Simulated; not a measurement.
## Si_C in SiC (F-43m), charge −1

Wanted: the geometry of Si_C at charge −1 in SiC (F-43m), and the states that it brings. We take a cell of 54 host atoms with 1 C taken out and 1 Si put in.

Program: an electronic-structure code. Level of theory: plane-wave PAW DFT, r2SCAN; relaxation and single points of a defect supercell at fixed charge in a uniform background. Results are calculated unless marked as measured.

## (1) Set-up

The cell holds 54 atoms: 28 Si and 26 C. Its edges and angles: a = 9.242 Å, b = 9.242 Å, c = 9.242 Å, α = 60.0°, β = 60.0°, γ = 60.0°. It derives from SiC (space group F-43m). Nearest the centre at fractional (0.417, 0.417, 0.417): Si28 at 0.00 Å, Si29 at 1.89 Å, Si45 at 1.89 Å, Si33 at 1.89 Å, Si27 at 1.89 Å, C46 at 3.08 Å, C34 at 3.08 Å, C30 at 3.08 Å. The cell carries charge −1.

Known beforehand: the electronic dielectric constant, 7.01, and the static one, 10.34, computed on the host (DFPT, PBEsol, on the LDA cell), and a cell off the functional's own equilibrium shifts the ionic part.

The cell's shortest repeat is 9.2 Å.

The run is spin-polarised, with the moment locked to 1 μB.

## (2) Geometry, r2SCAN

Each atom starts 0.05 Å or so off its site in a random direction: a symmetric start keeps its symmetry, and would miss off-centre moves and Jahn–Teller distortions. Forces are taken on a 2×2×2 shifted mesh. The cell holds 1 electron more than the neutral one, with a uniform background that keeps it neutral on the whole. The electron count is odd, so at least one spin is unpaired; this run locks the moment at 1 μB.

qm1_M1.relax/input.yaml

```yaml
crystal:
  lattice:
    - [0.0, 6.53484224, 6.53484224]
    - [6.53484224, 0.0, 6.53484224]
    - [6.53484224, 6.53484224, 0.0]
  atoms:
    - { symbol: Si, position: [0.0, 0.0, 0.0] }
    - { symbol: C, position: [0.08333333, 0.08333333, 0.08333333] }
    - { symbol: Si, position: [0.0, 0.0, 0.33333333] }
    - { symbol: C, position: [0.08333333, 0.08333333, 0.41666667] }
    - { symbol: Si, position: [0.0, 0.0, 0.66666667] }
    - { symbol: C, position: [0.08333333, 0.08333333, 0.75] }
    - { symbol: Si, position: [0.0, 0.33333333, 0.0] }
    - { symbol: C, position: [0.08333333, 0.41666667, 0.08333333] }
    - { symbol: Si, position: [0.0, 0.33333333, 0.33333333] }
    - { symbol: C, position: [0.08333333, 0.41666667, 0.41666667] }
    - { symbol: Si, position: [0.0, 0.33333333, 0.66666667] }
    - { symbol: C, position: [0.08333333, 0.41666667, 0.75] }
    - { symbol: Si, position: [0.0, 0.66666667, 0.0] }
    - { symbol: C, position: [0.08333333, 0.75, 0.08333333] }
    - { symbol: Si, position: [0.0, 0.66666667, 0.33333333] }
    - { symbol: C, position: [0.08333333, 0.75, 0.41666667] }
    - { symbol: Si, position: [0.0, 0.66666667, 0.66666667] }
    - { symbol: C, position: [0.08333333, 0.75, 0.75] }
    - { symbol: Si, position: [0.33333333, 0.0, 0.0] }
    - { symbol: C, position: [0.41666667, 0.08333333, 0.08333333] }
    - { symbol: Si, position: [0.33333333, 0.0, 0.33333333] }
    - { symbol: C, position: [0.41666667, 0.08333333, 0.41666667] }
    - { symbol: Si, position: [0.33333333, 0.0, 0.66666667] }
    - { symbol: C, position: [0.41666667, 0.08333333, 0.75] }
    - { symbol: Si, position: [0.33333333, 0.33333333, 0.0] }
    - { symbol: C, position: [0.41666667, 0.41666667, 0.08333333] }
    - { symbol: Si, position: [0.33333333, 0.33333333, 0.33333333] }
    - { symbol: Si, position: [0.41666667, 0.41666667, 0.41666667] }
    - { symbol: Si, position: [0.33333333, 0.33333333, 0.66666667] }
    - { symbol: C, position: [0.41666667, 0.41666667, 0.75] }
    - { symbol: Si, position: [0.33333333, 0.66666667, 0.0] }
    - { symbol: C, position: [0.41666667, 0.75, 0.08333333] }
    - { symbol: Si, position: [0.33333333, 0.66666667, 0.33333333] }
    - { symbol: C, position: [0.41666667, 0.75, 0.41666667] }
    - { symbol: Si, position: [0.33333333, 0.66666667, 0.66666667] }
    - { symbol: C, position: [0.41666667, 0.75, 0.75] }
    - { symbol: Si, position: [0.66666667, 0.0, 0.0] }
    - { symbol: C, position: [0.75, 0.08333333, 0.08333333] }
    - { symbol: Si, position: [0.66666667, 0.0, 0.33333333] }
    - { symbol: C, position: [0.75, 0.08333333, 0.41666667] }
    - { symbol: Si, position: [0.66666667, 0.0, 0.66666667] }
    - { symbol: C, position: [0.75, 0.08333333, 0.75] }
    - { symbol: Si, position: [0.66666667, 0.33333333, 0.0] }
    - { symbol: C, position: [0.75, 0.41666667, 0.08333333] }
    - { symbol: Si, position: [0.66666667, 0.33333333, 0.33333333] }
    - { symbol: C, position: [0.75, 0.41666667, 0.41666667] }
    - { symbol: Si, position: [0.66666667, 0.33333333, 0.66666667] }
    - { symbol: C, position: [0.75, 0.41666667, 0.75] }
    - { symbol: Si, position: [0.66666667, 0.66666667, 0.0] }
    - { symbol: C, position: [0.75, 0.75, 0.08333333] }
    - { symbol: Si, position: [0.66666667, 0.66666667, 0.33333333] }
    - { symbol: C, position: [0.75, 0.75, 0.41666667] }
    - { symbol: Si, position: [0.66666667, 0.66666667, 0.66666667] }
    - { symbol: C, position: [0.75, 0.75, 0.75] }
  host:
    repeats: [3, 3, 3]
    atoms:
      - { symbol: Si, position: [0.0, 0.0, 0.0] }
      - { symbol: C, position: [0.25, 0.25, 0.25] }
total_charge: -1
basis:
  ecutwfc: 500
  xc_grid: 2
hamiltonian:
  xc: r2scan
kpoints:
  mp_grid: { grid: [2, 2, 2], shift: [0.5, 0.5, 0.5] }
magnetization:
  spin_polarized: true
  initial_magnetization: 1
  spin_locking: { lock_magnetization: hard }
scf:
  occupations: { method: fixed }
  max_iter: 100
output:
  forces: true
  charged_corrections:
    epsilon: 7.01
    static_epsilon: 10.34
    defect_position: [0.416667, 0.416667, 0.416667]
relax:
  f_tol: 0.02
  max_steps: 80
  random_displacement: { amplitude: 0.05, seed: 5664 }
checkpoint:
  write: "../qm1_M1.relax.run"
  compress: false
  write_wavefunctions: true
  write_every: 100000
```

On the command line:

```sh
dft run input.yaml --threads 4 --pin off --max-ram 7536MiB --backend cpu --events-out ev --progress --plain --runs-dir out
```

Numbers of over 12 decimals in the logs are rounded to 6 here.

The program printed:

```text
[... repeated set-up lines and file paths are left out, and long positions are rounded to six places ...]
Warning: This run holds its total moment fixed (magnetization.spin_locking.lock_magnetization: hard) and mixes its density by anderson or broyden (scf.mixing.algorithm, typed or taken by auto). [...]
Engine: dft, aarch64-unknown-linux-gnu
Pseudopotentials: kind: paw
Pseudopotential: Si, paw, valence charge 4, recommended cutoff 500 eV (meta_gga), Si.paw
Pseudopotential: C, paw, valence charge 4, recommended cutoff 500 eV (meta_gga), C.paw
Functional definition: r2SCAN
  parameter k0 = 0.174
  parameter k1 = 0.065
  parameter a1 = 4.9479
  exchange = r2scan_x(k0 = k0, k1 = k1, a1 = a1)
  correlation = r2scan_c
Crystal: 54 atoms, lattice volume = 558.130 Å³
Basis set: ecut = 500 eV, 14163 PW (Γ), exchange–correlation on 144×144×144 points (8 copies of the dense FFT grid, shifted against one another)
Bands: 163, of which v1, the nominal top of the filled ones, is band 109 counted from 1 (108 counted from 0)
Symmetry: 1 space group operations
k-points: 4 of 8 (time reversal used)
Non-local potential: Si, projectors of the file, l = 0: 2, l = 1: 2, l = 2: 2
Non-local potential: C, projectors of the file, l = 0: 2, l = 1: 2, l = 2: 1
PAW form: soft (Blöchl's): semilocal exchange-correlation on the pseudo side does not see the compensation charge
PAW frozen core: Si, regenerated for the run's functional (the file was generated under x = pbe(κ = 0.804, μ = 0.219515), c = pbe(β = 0.066725))
PAW frozen core: C, regenerated for the run's functional (the file was generated under x = pbe(κ = 0.804, μ = 0.219515), c = pbe(β = 0.066725))
PAW one-centre angular grid: Si, 302 points (default); XC on 160 Gauss nodes
PAW one-centre angular grid: C, 302 points (default); XC on 239 of its mesh's 2573 points in the sphere
Initial density: superposition of atomic densities (chi_scale 0.1, normalization cell)
Starting moments: Σ|m| = 1 μB on 54 of 54 sites
Initial wavefunctions: pseudopotential atomic-orbital guess
Functional: x = r2scan, c = r2scan; τ floored in thin density (d = 2e-4 eV/Å³)
SCF iter   1: F=—  HF=-24462.272899 eV  |F-HF|=—  |Δ(HF+E_count)|=         —  Δρ=7.13e-2 (↑7.03e-2 ↓7.13e-2)  dr2=1.37e2  dr2_τ=3.80e0  dr2_m=9.11e-3  M=1.000 μB ∫|m|=1.000 μB  β_m=1.20  ethr=3.10e-3  ⟨swp⟩=5.0  Hψ=4550  notcnv=0  defer=416
preconditioner: auto → Resta (q_TF=auto, 2.331 Å⁻¹)  ε∞=3.9  [insulator: Δε(μ)=0.124 eV  Ē_g=13.523 eV  n_scr=112 (ndim 8)  ℏωp=23.2 eV  f_vac=0.000  ε∞_Penn≈3.9]
spin=Collinear: Resta preconditioning applied to the charge; magnetization (m = ρ↑ − ρ↓) channel mixes plain (no charge-response kernel on spin).
SCF iter   2: F=—  HF=-24437.711603 eV  |F-HF|=—  |Δ(HF+E_count)|=    2.46e1  Δρ=4.16e-2 (↑4.15e-2 ↓4.16e-2)  dr2=4.59e1  dr2_τ=3.05e-1  dr2_m=4.16e-4  M=1.000 μB ∫|m|=1.032 μB  β_m=1.20  ethr=3.10e-3  ⟨swp⟩=3.0  Hψ=2292  notcnv=0  defer=420  κ⁻¹=1.0e0(r=1)
SCF iter   3: F=—  HF=-24429.202708 eV  |F-HF|=—  |Δ(HF+E_count)|=    8.51e0  Δρ=1.58e-2 (↑1.58e-2 ↓1.58e-2)  dr2=4.18e0  dr2_τ=1.60e-2  dr2_m=3.20e-4  M=1.000 μB ∫|m|=1.074 μB  β_m=1.20  ethr=3.10e-3  ⟨swp⟩=3.0  Hψ=2072  notcnv=0  defer=413  κ⁻¹=7.7e-2(r=2)
SCF iter   4: F=—  HF=-24429.520824 eV  |F-HF|=—  |Δ(HF+E_count)|=   3.18e-1  Δρ=1.03e-2 (↑1.03e-2 ↓1.02e-2)  dr2=1.37e0  dr2_τ=7.41e-3  dr2_m=5.15e-5  M=1.000 μB ∫|m|=1.058 μB  β_m=1.20  ethr=1.93e-3  ⟨swp⟩=3.0  Hψ=1932  notcnv=0  defer=413  κ⁻¹=3.7e-3(r=3)
SCF iter   5: F=—  HF=-24429.736501 eV  |F-HF|=—  |Δ(HF+E_count)|=   2.16e-1  Δρ=1.26e-3 (↑1.26e-3 ↓1.18e-3)  dr2=3.18e-2  dr2_τ=3.98e-4  dr2_m=9.96e-5  M=1.000 μB ∫|m|=1.034 μB  β_m=1.20  ethr=6.33e-4  ⟨swp⟩=2.6  Hψ=1701  notcnv=0  defer=418  κ⁻¹=7.4e-5(r=4)
SCF iter   6: F=—  HF=-24429.735532 eV  |F-HF|=—  |Δ(HF+E_count)|=   9.69e-4  Δρ=6.43e-4 (↑6.16e-4 ↓6.43e-4)  dr2=8.16e-3  dr2_τ=1.15e-4  dr2_m=2.56e-5  M=1.000 μB ∫|m|=1.049 μB  β_m=1.20  ethr=1.47e-5  ⟨swp⟩=2.6  Hψ=1618  notcnv=0  defer=420  κ⁻¹=3.1e-5(r=5)
SCF iter   7: F=—  HF=-24429.735735 eV  |F-HF|=—  |Δ(HF+E_count)|=   2.03e-4  Δρ=3.12e-4 (↑3.09e-4 ↓3.12e-4)  dr2=1.33e-3  dr2_τ=1.01e-5  dr2_m=4.46e-6  M=1.000 μB ∫|m|=1.049 μB  β_m=1.20  ethr=3.76e-6  ⟨swp⟩=2.5  Hψ=2084  notcnv=0  defer=420  κ⁻¹=5.7e-6(r=6)
SCF iter   8: F=—  HF=-24429.736089 eV  |F-HF|=—  |Δ(HF+E_count)|=   3.54e-4  Δρ=1.31e-4 (↑1.28e-4 ↓1.31e-4)  dr2=2.26e-4  dr2_τ=2.73e-6  dr2_m=2.80e-6  M=1.000 μB ∫|m|=1.044 μB  β_m=1.20  ethr=6.13e-7  ⟨swp⟩=2.2  Hψ=1743  notcnv=0  defer=420  κ⁻¹=2.1e-6(r=7)
SCF iter   9: F=—  HF=-24429.736215 eV  |F-HF|=—  |Δ(HF+E_count)|=   1.26e-4  Δρ=3.58e-5 (↑3.39e-5 ↓3.58e-5)  dr2=2.26e-5  dr2_τ=1.34e-7  dr2_m=4.06e-7  M=1.000 μB ∫|m|=1.045 μB  β_m=1.20  ethr=1.04e-7  ⟨swp⟩=2.0  Hψ=1569  notcnv=0  defer=420  κ⁻¹=2.2e-7(r=8)
SCF iter  10: F=—  HF=-24429.736216 eV  |F-HF|=—  |Δ(HF+E_count)|=   1.07e-6  Δρ=1.85e-5 (↑1.81e-5 ↓1.85e-5)  dr2=6.19e-6  dr2_τ=4.49e-8  dr2_m=6.88e-8  M=1.000 μB ∫|m|=1.046 μB  β_m=1.20  ethr=4.61e-9  ⟨swp⟩=3.5  Hψ=3259  notcnv=0  κ⁻¹=1.5e-7(r=8)
SCF iter  11: F=—  HF=-24429.736214 eV  |F-HF|=—  |Δ(HF+E_count)|=   1.83e-6  Δρ=6.27e-6 (↑6.27e-6 ↓6.23e-6)  dr2=6.56e-7  dr2_τ=5.46e-9  dr2_m=4.02e-8  M=1.000 μB ∫|m|=1.046 μB  β_m=1.20  ethr=2.85e-9  ⟨swp⟩=3.0  Hψ=3005  notcnv=0  κ⁻¹=2.2e-7(r=8)
SCF iter  12: F=-24429.736214 eV  HF=-24429.736214 eV  |F-HF|=5.90e-8  |Δ(HF+E_count)|=   2.23e-7  Δρ=3.16e-6 (↑3.16e-6 ↓3.10e-6)  dr2=1.72e-7  dr2_τ=9.98e-10  dr2_m=1.53e-9  M=1.000 μB ∫|m|=1.045 μB  ethr=3.02e-10  ⟨swp⟩=2.9  Hψ=2544  notcnv=0
SCF 1 converged in 12 iterations: F = -24429.736214 eV  dr2 = 1.72e-7
  greatest PAW one-centre occupation: 0.808 electrons in one spin orbital (limit 2), on the Si atom at site 27 (counted from 0), in its partial waves of l = 0
relax step   1: F+E_penalty+E_count = -24429.73621410 eV  Δ(F+E_penalty+E_count) = +0.000e0 eV  max|allowed force component| = 8.826e0 eV/Å  Δτ_max = 0.0000 Å  (12 SCF iters, dr2 threshold 1.00e-5 eV, accepted)
[... the SCF cycles and remarks between the steps are left out from here to the last step ...]
relax step   2: F+E_penalty+E_count = -24435.87828255 eV  Δ(F+E_penalty+E_count) = -6.142e0 eV  max|allowed force component| = 2.003e0 eV/Å  Δτ_max = 0.1950 Å  (8 SCF iters, dr2 threshold 1.00e-4 eV, accepted)
relax step   3: F+E_penalty+E_count = -24436.85091352 eV  Δ(F+E_penalty+E_count) = -9.726e-1 eV  max|allowed force component| = 3.260e-1 eV/Å  Δτ_max = 0.1072 Å  (8 SCF iters, dr2 threshold 1.00e-4 eV, accepted)
relax step   4: F+E_penalty+E_count = -24436.86296880 eV  Δ(F+E_penalty+E_count) = -1.206e-2 eV  max|allowed force component| = 1.041e-1 eV/Å  Δτ_max = 0.0297 Å  (6 SCF iters, dr2 threshold 6.64e-6 eV, accepted)
relax step   5: F+E_penalty+E_count = -24436.86500270 eV  Δ(F+E_penalty+E_count) = -2.034e-3 eV  max|allowed force component| = 5.899e-2 eV/Å  Δτ_max = 0.0140 Å  (8 SCF iters, dr2 threshold 6.78e-7 eV, accepted)
SCF iter   1: F=—  HF=-24436.866197 eV  |F-HF|=—  |Δ(HF+E_count)|=         —  Δρ=1.13e-4 (↑1.12e-4 ↓1.13e-4)  dr2=3.09e-4  dr2_τ=4.28e-5  dr2_m=1.70e-6  M=1.000 μB ∫|m|=1.036 μB  β_m=1.20  ethr=9.41e-7  ⟨swp⟩=5.0  Hψ=2607  notcnv=0  defer=420
SCF iter   2: F=—  HF=-24436.866212 eV  |F-HF|=—  |Δ(HF+E_count)|=   1.49e-5  Δρ=8.02e-5 (↑8.02e-5 ↓7.98e-5)  dr2=1.53e-4  dr2_τ=2.36e-7  dr2_m=7.93e-8  M=1.000 μB ∫|m|=1.036 μB  β_m=1.20  ethr=1.42e-7  ⟨swp⟩=1.5  Hψ=1372  notcnv=0  defer=419  κ⁻¹=1.0e0(r=1)
SCF iter   3: F=—  HF=-24436.866177 eV  |F-HF|=—  |Δ(HF+E_count)|=   3.44e-5  Δρ=3.66e-5 (↑3.60e-5 ↓3.66e-5)  dr2=2.83e-5  dr2_τ=6.63e-8  dr2_m=2.77e-8  M=1.000 μB ∫|m|=1.036 μB  β_m=1.20  ethr=7.07e-8  ⟨swp⟩=2.5  Hψ=1509  notcnv=0  defer=386  κ⁻¹=2.3e-1(r=2)
SCF iter   4: F=—  HF=-24436.865944 eV  |F-HF|=—  |Δ(HF+E_count)|=   2.33e-4  Δρ=1.39e-5 (↑1.36e-5 ↓1.39e-5)  dr2=4.25e-6  dr2_τ=1.20e-8  dr2_m=6.43e-9  M=1.000 μB ∫|m|=1.036 μB  β_m=1.20  ethr=1.30e-8  ⟨swp⟩=2.0  Hψ=1476  notcnv=0  defer=386  κ⁻¹=7.1e-3(r=3)
SCF iter   5: F=—  HF=-24436.865944 eV  |F-HF|=—  |Δ(HF+E_count)|=   3.64e-7  Δρ=4.52e-6 (↑4.52e-6 ↓4.44e-6)  dr2=3.70e-7  dr2_τ=1.37e-9  dr2_m=8.39e-9  M=1.000 μB ∫|m|=1.036 μB  β_m=1.20  ethr=1.96e-9  ⟨swp⟩=2.0  Hψ=1646  notcnv=0  defer=386  κ⁻¹=7.1e-4(r=4)
SCF iter   6: F=—  HF=-24436.865945 eV  |F-HF|=—  |Δ(HF+E_count)|=   9.66e-8  Δρ=2.56e-6 (↑2.56e-6 ↓2.54e-6)  dr2=1.33e-7  dr2_τ=5.23e-10  dr2_m=6.59e-10  M=1.000 μB ∫|m|=1.036 μB  β_m=1.20  ethr=4.61e-11  ⟨swp⟩=4.0  Hψ=3506  notcnv=0  κ⁻¹=4.2e-4(r=5)
SCF iter   7: F=—  HF=-24436.865945 eV  |F-HF|=—  |Δ(HF+E_count)|=   2.20e-8  Δρ=9.10e-7 (↑8.28e-7 ↓9.10e-7)  dr2=1.26e-8  dr2_τ=6.70e-11  dr2_m=5.40e-10  M=1.000 μB ∫|m|=1.036 μB  β_m=1.20  ethr=4.61e-11  ⟨swp⟩=3.5  Hψ=3061  notcnv=0  κ⁻¹=8.5e-5(r=6)
SCF iter   8: F=-24436.865945 eV  HF=-24436.865945 eV  |F-HF|=1.17e-9  |Δ(HF+E_count)|=   7.17e-9  Δρ=4.70e-7 (↑4.70e-7 ↓4.70e-7)  dr2=3.66e-9  dr2_τ=1.87e-11  dr2_m=1.63e-11  M=1.000 μB ∫|m|=1.036 μB  ethr=5.81e-12  ⟨swp⟩=2.9  Hψ=2501  notcnv=0
SCF 6 converged in 8 iterations: F = -24436.865945 eV  dr2 = 3.66e-9
relax step   6: F+E_penalty+E_count = -24436.86594457 eV  Δ(F+E_penalty+E_count) = -9.419e-4 eV  max|allowed force component| = 3.789e-3 eV/Å  Δτ_max = 0.0036 Å  (8 SCF iters, accepted)
NSCF: frozen V_eff on 4 k-points
the band table was solved once a step of the walk had ended and its energy, with any forces and stress, was formed, with the checks that follow a solve (7441 applications of the Hamiltonian). They found nothing against the state; [...]
iter 1 solved again at ethr=1.69e-12 eV; its pass at ethr=3.10e-3 eV (dr2=3.66e-9 eV) is discarded
SCF iter   1: F=—  HF=-24436.865945 eV  |F-HF|=—  |Δ(HF+E_count)|=         —  Δρ=4.70e-7 (↑4.70e-7 ↓4.69e-7)  dr2=3.65e-9  dr2_τ=1.87e-11  dr2_m=1.59e-11  M=1.000 μB ∫|m|=1.036 μB  β_m=1.20  ethr=1.69e-12  ⟨swp⟩=2.9  Hψ=4707  notcnv=0
SCF iter   2: F=-24436.865945 eV  HF=-24436.865945 eV  |F-HF|=6.66e-10  |Δ(HF+E_count)|=  6.08e-10  Δρ=3.55e-7 (↑3.54e-7 ↓3.55e-7)  dr2=2.20e-9  dr2_τ=8.64e-12  dr2_m=3.20e-13  M=1.000 μB ∫|m|=1.036 μB  ethr=1.68e-12  ⟨swp⟩=1.5  Hψ=1340  notcnv=0
SCF 7 converged in 2 iterations: F = -24436.865945 eV  dr2 = 2.20e-9
NSCF: frozen V_eff on 4 k-points
the band table was solved once a step of the walk had ended and its energy, with any forces and stress, was formed, with the checks that follow a solve (4669 applications of the Hamiltonian). They found nothing against the state; [...]
SCF converged after 2 iterations
Stability not checked: this state was not tested for a lower state beside it, because the mixer in use, unlike msr1, does not test its closes by its own steps (another_mixer; see scf.mixing.algorithm and scf.lower_state_search)
Magnetization: 1.0000 μB (109.0000 up, 108.0000 down)
Absolute magnetization: 1.0400 μB (∫|ρ↑−ρ↓|, with the PAW one-centre terms)
Spin contamination: 0.0011 ħ² per cell (⟨S²⟩ above its minimum at these occupations)
Per-site moments (μB) at R_I (Å): [(0.00447172, 0.778342), (0.0045432, 0.779083), (0.00411388, 0.761156), [... 51 left out ...]
Free energy (F): -24436.865945 eV
Harris-Foulkes:  -24436.865945 eV  (|F-HF|=6.66e-10)
Internal energy: -24436.865945 eV  (E = F + TS)
E sigma→0 (E₀):  -24436.865945 eV
Fermi energy:    11.879416 (↑ 12.070019, ↓ 10.118639) eV
--- Per-component energies (eV) ---
  E_band       = 731.362657
  E_kinetic    = 3667.805902
  E_local      = -2744.602161  (includes V_loc(G=0)·N_el)
  E_nonlocal   = 1374.742324
  E_hartree    = 872.564584
  E_xc         = -2760.975721
  E_vxc        = -3216.305337  (∫ρ·V_xc dr)
  E_paw        = -17170.117561  (= ΣΔE_a)
  E_vpaw       = -245.952647  (= ΣTr[D̂ρ^β])
  E_aug_tail   = 0.000224  (compensation charges beyond the density's cutoff)
  E_vtau       = 150.545254  (kinetic-family band-sum trace: ∫τ·v_τ [+ j·A + Jᵃ·Aᵃ] dr)
  E_ewald      = -7673.499296
  E_core_change = -2.784241  (= ΣΔE_core)
  E_smearing   = -0.000000  (= −TS)
  E_closure    = -0.000000  (closes the sum)
  E_deformation_potential = -18.322288  (in the stress; not in F)
  Σ components = -24436.865945   (vs F -24436.865945, Δ=0.00e0)
--- Forces (eV/Å), atoms counted from 1 ---
  atom   1  Si    -0.00032278    -0.00011523     0.00116934
  atom   2  C     -0.00000884    -0.00016048     0.00025800
  [... 23 atoms left out ...]
  atom  26  C      0.00055689     0.00032902    -0.00154352
  atom  27  Si     0.00244136     0.00226734     0.00339732
  atom  28  Si     0.00034577     0.00094897     0.00103776
  atom  29  Si    -0.00224530    -0.00376093     0.00219337
  atom  30  C      0.00048708     0.00065364     0.00037669
  [... 1 atom left out ...]
  atom  32  C      0.00078271     0.00021073     0.00000451
  atom  33  Si    -0.00277512     0.00145323    -0.00198822
  atom  34  C      0.00112481     0.00111527     0.00081975
  [... 10 atoms left out ...]
  atom  45  Si     0.00159075    -0.00360988    -0.00262027
  atom  46  C      0.00107560     0.00075314     0.00076867
  [... 8 atoms left out ...]
  max |Σ_I F_I| component: 1.35e-3 eV/Å
--- Charged-cell corrections in eV (Makov–Payne, q = -1.000 e, ε = 10.340) ---
  F (periodic)     = -24436.865945  (uncorrected; the corrections below are reported, never added to it)
  E_corr1          = +0.244266  (monopole, q²α_M/2εL)
  F Makov-Payne    = -24436.621679  (F + E_corr1; no measured alignment; for a localised charge, not one spread in a band: unchecked)
  no potential alignment in this run, which stands beside a crystal: run the host's input off dft write-host-input, and read the two finished runs by dft place-levels (neither reads a slab, a wire or a sheet, whose cell leaves a vacuum)
--- Band table (eV; the first three rows and the last of 8) ---
  k-point 0 ↑: bands = ["-6.6451", "-5.5596", "-4.9110", "-4.9110", [... 155 left out ...] "18.2647", "18.3537", "18.3951", "18.3951"]
  k-point 1 ↑: bands = ["-6.2829", "-5.9112", "-5.5379", "-5.2388", [... 155 left out ...] "18.1505", "18.2245", "18.2816", "18.3297"]
  [... further k-points left out ...]
--- Relaxed structure (6 steps of the walk, 6 accepted, 0 SCFs on fresh bases) ---
  F+E_penalty+E_count = -24436.86594457 eV   max|allowed force component| = 3.789e-3 eV/Å
  atoms:
    - { symbol: Si, position: [-5.762236973420122e-5, -0.000237, 0.000275] }
    - { symbol: C, position: [0.083380, 0.083195, 0.083702] }
    [... 23 atoms left out ...]
    - { symbol: C, position: [0.417266, 0.417080, 0.077468] }
    - { symbol: Si, position: [0.322325, 0.322147, 0.322652] }
    - { symbol: Si, position: [0.416397, 0.416217, 0.416725] }
    - { symbol: Si, position: [0.322767, 0.322575, 0.698684] }
    - { symbol: C, position: [0.417016, 0.416832, 0.755537] }
    [... 1 atom left out ...]
    - { symbol: C, position: [0.417090, 0.754947, 0.077875] }
    - { symbol: Si, position: [0.322756, 0.698174, 0.323094] }
    - { symbol: C, position: [0.417011, 0.755033, 0.417340] }
    [... 10 atoms left out ...]
    - { symbol: Si, position: [0.698358, 0.322582, 0.323088] }
    - { symbol: C, position: [0.755217, 0.416830, 0.417338] }
    [... 8 atoms left out ...]
```

Run time: 6.2 min. Hardware: 4 threads of Arm Neoverse V1, shared host; peak memory 3.3 GiB.

[end of part 1 of 2]

[Logs are printed without paths, hosts, clocks, repeated set-up lines and the standing remarks that a program may print on its own settings, such as how far it seeks lower states.]

[Hosts, paths, dates, database ids (printed as entryN), source tags and the programs' standing remarks are cut or masked in the printed files.]

[A defect's name tells the site on which it was built; relaxed atoms can leave that site.]

[For some hosts the program warned that the k-mesh of the response run may be too coarse for force constants and the static dielectric constant; such warnings are not shown here.]
